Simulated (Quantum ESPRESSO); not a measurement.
## SrO (Fm-3m): pressure coefficients of the zone-centre modes

How do the zone-centre modes of SrO (Fm-3m) shift under hydrostatic pressure?

Calculated with Quantum ESPRESSO 7.5; DFT LDA, scalar-relativistic, plane waves, PseudoDojo norm-conserving pseudopotentials.

The database entry behind the starting cell differs from later determinations by our own check (about 0.5 % short), so it need not match the best structure at ambient conditions.

## Step 1: The relaxed structure

The structure is cubic, space group Fm-3m (No. 225). The conventional cell has a = 5.061 Å, b = 5.061 Å, c = 5.061 Å, α = 90.00°, β = 90.00°, γ = 90.00°. Sr has 6 O at 2.53 Å nearest. Nearest to O lie 6 Sr at 2.53 Å. Farther neighbours and most contacts between anions are not listed.

Structure file:

```
Sr O
1.0
    -2.53049    0.00000    2.53049
     0.00000    2.53049    2.53049
    -2.53049    2.53049    0.00000
Sr O
1 1
Cartesian
  -2.5305 2.5305 2.5305
  0.0000 0.0000 0.0000
```

This is the cell after its relaxation at this level of theory, not the database cell from which that began.

## Step 2: Runs at several pressures

At each target pressure cell and atoms are relaxed, then the response at Γ is solved (no LO-TO term, no sum rule). Modes are followed by their symmetry labels, the optical ones numbered from below. Cutoff 92 Ry, k mesh 8×8×8. The relaxations use a cutoff a fifth higher.

From the response at 20 GPa:

The log of the run:

```text
[banners, grids, parts of the stress and lines that vanish by symmetry left out]
Program PHONON v.7.5
     Reading xml data from directory:

[...]
Exchange-correlation= PW
                           (   1   4   0   0   0   0   0)
[...]
kinetic-energy cut-off    =      92.0000  Ry
     charge density cut-off    =     368.0000  Ry
     convergence threshold     =      1.0E-18
[...]
Exchange-correlation= PW
                           (   1   4   0   0   0   0   0)
[...]
q = (   0.0000000   0.0000000   0.0000000 )
     49 Sym.Ops. (with q -> -q+G )
     G cutoff =  388.4754  (  22659 G-vectors)     FFT grid: ( 40, 40, 40)
     number of k points=    29
[...]
Mode symmetry, O_h (m-3m)  point group:
[...]
Dielectric constant
[...]
End of electric fields calculation
          Dielectric constant in cartesian axis
          (       3.994304728       0.000000000       0.000000000 )
          (       0.000000000       3.994304728       0.000000000 )
          (       0.000000000       0.000000000       3.994304728 )
          Effective charges (d Force / dE) in cartesian axis without acoustic sum rule applied (asr)
           atom    1  Sr    Mean Z*:        2.59213
      Ex  (        2.59213        0.00000        0.00000 )
      Ey  (        0.00000        2.59213       -0.00000 )
      Ez  (        0.00000       -0.00000        2.59213 )
           atom    2  O     Mean Z*:       -2.59267
      Ex  (       -2.59267        0.00000        0.00000 )
      Ey  (        0.00000       -2.59267       -0.00000 )
      Ez  (        0.00000       -0.00000       -2.59267 )
          Effective charges Sum: Mean:       -0.00054
[...]
Effective charges (d Force / dE) in cartesian axis with asr applied:
           atom    1  Sr    Mean Z*:        2.59240
[...]
atom    2  O     Mean Z*:       -2.59240
[...]
Representation #   1 modes #   1   2   3
[...]
End of self-consistent calculation
     Convergence has been achieved
     Representation #   2 modes #   4   5   6
[...]
End of self-consistent calculation
     Convergence has been achieved
[...]
Dielectric constant in cartesian axis
          (       3.994304728       0.000000000       0.000000000 )
          (       0.000000000       3.994304728       0.000000000 )
          (       0.000000000       0.000000000       3.994304728 )
          Effective charges (d Force / dE) in cartesian axis without acoustic sum rule applied (asr)
           atom    1  Sr    Mean Z*:        2.59213
      Ex  (        2.59213        0.00000        0.00000 )
      Ey  (        0.00000        2.59213       -0.00000 )
      Ez  (        0.00000       -0.00000        2.59213 )
           atom    2  O     Mean Z*:       -2.59267
      Ex  (       -2.59267        0.00000        0.00000 )
      Ey  (        0.00000       -2.59267       -0.00000 )
      Ez  (        0.00000       -0.00000       -2.59267 )
          Effective charges Sum: Mean:       -0.00054
[...]
Effective charges (d Force / dE) in cartesian axis with asr applied:
           atom    1  Sr    Mean Z*:        2.59240
[...]
atom    2  O     Mean Z*:       -2.59240
[...]
q = (    0.000000000   0.000000000   0.000000000 )
[...]
freq (    1) =      -0.013114 [THz] =      -0.437445 [cm-1]
     freq (    2) =      -0.013114 [THz] =      -0.437445 [cm-1]
     freq (    3) =      -0.013114 [THz] =      -0.437445 [cm-1]
     freq (    4) =       8.919337 [THz] =     297.517071 [cm-1]
     freq (    5) =       8.919337 [THz] =     297.517071 [cm-1]
     freq (    6) =       8.919337 [THz] =     297.517071 [cm-1]
[...]
Mode symmetry, O_h (m-3m)  point group:
     freq (   1-   3) =         -0.4  [cm-1]   --> T_1u G_15  G_4- I
     freq (   4-   6) =        297.5  [cm-1]   --> T_1u G_15  G_4- I

   JOB DONE.
```

The run near 4.0 GPa is held back.

```tsv
pressure (GPa)	volume (Å³/atom)	T1u (cm⁻¹)
-3.99	16.898	190.68
0.00	16.204	216.70
4.00	15.642	?
8.00	15.171	255.77
12.01	14.766	271.38
16.01	14.411	285.17
20.01	14.095	297.52
```

## Step 3: The fit

With u = ln(V/V₀), counted from the first relaxed cell, a cubic through P(u) has the slope −B at u = 0, which gives B = 105 GPa. Polynomials ln ω = ln ω₀ − γ u + c u² + d u³ through the other rows give γ, and the pressure coefficient is dω/dP = γ ω₀ / B. The held-back run has u = -0.0353.

```tsv
mode	ω₀ (cm⁻¹)	γ	c	d	dω/dP (cm⁻¹/GPa)	secant from -4 to 8 GPa	predicted at 4.0 GPa
T1u	216.7	2.819	-5.01	-8.0	5.84	5.42	237.9
```

## Step 4: The run that was held back

The log of the run:

```text
[banners, grids, parts of the stress and lines that vanish by symmetry left out]
[banner, memory and clock lines left out]
Program PHONON v.7.5

[...]
Exchange-correlation= PW
                           (   1   4   0   0   0   0   0)
[...]
kinetic-energy cut-off    =      92.0000  Ry
     charge density cut-off    =     368.0000  Ry
     convergence threshold     =      1.0E-18
[...]
Exchange-correlation= PW
                           (   1   4   0   0   0   0   0)
[...]
q = (   0.0000000   0.0000000   0.0000000 )
     49 Sym.Ops. (with q -> -q+G )
     G cutoff =  416.3968  (  25125 G-vectors)     FFT grid: ( 45, 45, 45)
     number of k points=    29
[...]
Mode symmetry, O_h (m-3m)  point group:
[...]
Dielectric constant
[...]
End of electric fields calculation
          Dielectric constant in cartesian axis
          (       3.886926300      -0.000000000       0.000000000 )
          (      -0.000000000       3.886926300       0.000000000 )
          (       0.000000000       0.000000000       3.886926300 )
          Effective charges (d Force / dE) in cartesian axis without acoustic sum rule applied (asr)
           atom    1  Sr    Mean Z*:        2.50038
      Ex  (        2.50038       -0.00000       -0.00000 )
      Ey  (       -0.00000        2.50038        0.00000 )
      Ez  (       -0.00000        0.00000        2.50038 )
           atom    2  O     Mean Z*:       -2.50073
      Ex  (       -2.50073       -0.00000       -0.00000 )
      Ey  (        0.00000       -2.50073        0.00000 )
      Ez  (       -0.00000        0.00000       -2.50073 )
[...]
Representation #   1 modes #   1   2   3
[...]
End of self-consistent calculation
     Convergence has been achieved
     Representation #   2 modes #   4   5   6
[...]
End of self-consistent calculation
     Convergence has been achieved
[...]
Dielectric constant in cartesian axis
          (       3.886926300      -0.000000000       0.000000000 )
          (      -0.000000000       3.886926300       0.000000000 )
          (       0.000000000       0.000000000       3.886926300 )
          Effective charges (d Force / dE) in cartesian axis without acoustic sum rule applied (asr)
           atom    1  Sr    Mean Z*:        2.50038
      Ex  (        2.50038       -0.00000       -0.00000 )
      Ey  (       -0.00000        2.50038        0.00000 )
      Ez  (       -0.00000        0.00000        2.50038 )
           atom    2  O     Mean Z*:       -2.50073
      Ex  (       -2.50073       -0.00000       -0.00000 )
      Ey  (        0.00000       -2.50073        0.00000 )
      Ez  (       -0.00000        0.00000       -2.50073 )
          Effective charges Sum: Mean:       -0.00034
[...]
Effective charges (d Force / dE) in cartesian axis with asr applied:
           atom    1  Sr    Mean Z*:        2.50055
[...]
atom    2  O     Mean Z*:       -2.50055
[...]
q = (    0.000000000   0.000000000   0.000000000 )
[...]
freq (    1) =       0.024313 [THz] =       0.810981 [cm-1]
     freq (    2) =       0.024313 [THz] =       0.810981 [cm-1]
     freq (    3) =       0.024313 [THz] =       0.810981 [cm-1]
     freq (    4) =       7.131117 [THz] =     237.868452 [cm-1]
     freq (    5) =       7.131117 [THz] =     237.868452 [cm-1]
     freq (    6) =       7.131117 [THz] =     237.868452 [cm-1]
[...]
Mode symmetry, O_h (m-3m)  point group:
     freq (   1-   3) =          0.8  [cm-1]   --> T_1u G_15  G_4- I
     freq (   4-   6) =        237.9  [cm-1]   --> T_1u G_15  G_4- I
```

It gives 237.87 (T1u) cm⁻¹; the miss is 0.06 cm⁻¹.

## Step 5: Outcome

```yaml
pressure_coefficient_of_t1u: 5.84 cm⁻¹/GPa
bulk_modulus: 105 GPa
```

**Reading.** The T1u mode of SrO (Fm-3m) shifts by 5.8 cm⁻¹ a GPa at zero pressure. These are harmonic values at zero temperature for the structure held in this symmetry; a run at Γ can't show instabilities elsewhere in the zone, and a change of phase was not looked for.

Wall times in the study that this comes from, which may hold more runs than are used here (LDA, SrO, 2 atoms, k-mesh 8×8×8, cutoff 92 Ry), all on 4 MPI ranks of Arm Neoverse V1, shared host:

| program | run | runs | wall time |
| --- | --- | --- | --- |
| Quantum ESPRESSO's pw.x | SCF | 7 | 5.8 to 10 s each |
| Quantum ESPRESSO's ph.x | phonons by linear response | 7 | 87 s to 2.5 min each |

Each time is that of one step. Some steps read the files of earlier runs, which need not all be listed here.

[Host names and launcher messages were left out of these logs when they were recorded.]

[Logs are printed without paths, hosts, clocks, repeated set-up lines and the standing remarks that a program may print on its own settings, such as how far it seeks lower states.]

[Hosts, paths, dates, database ids (printed as entryN), source tags and the programs' standing remarks are cut or masked in the printed files.]
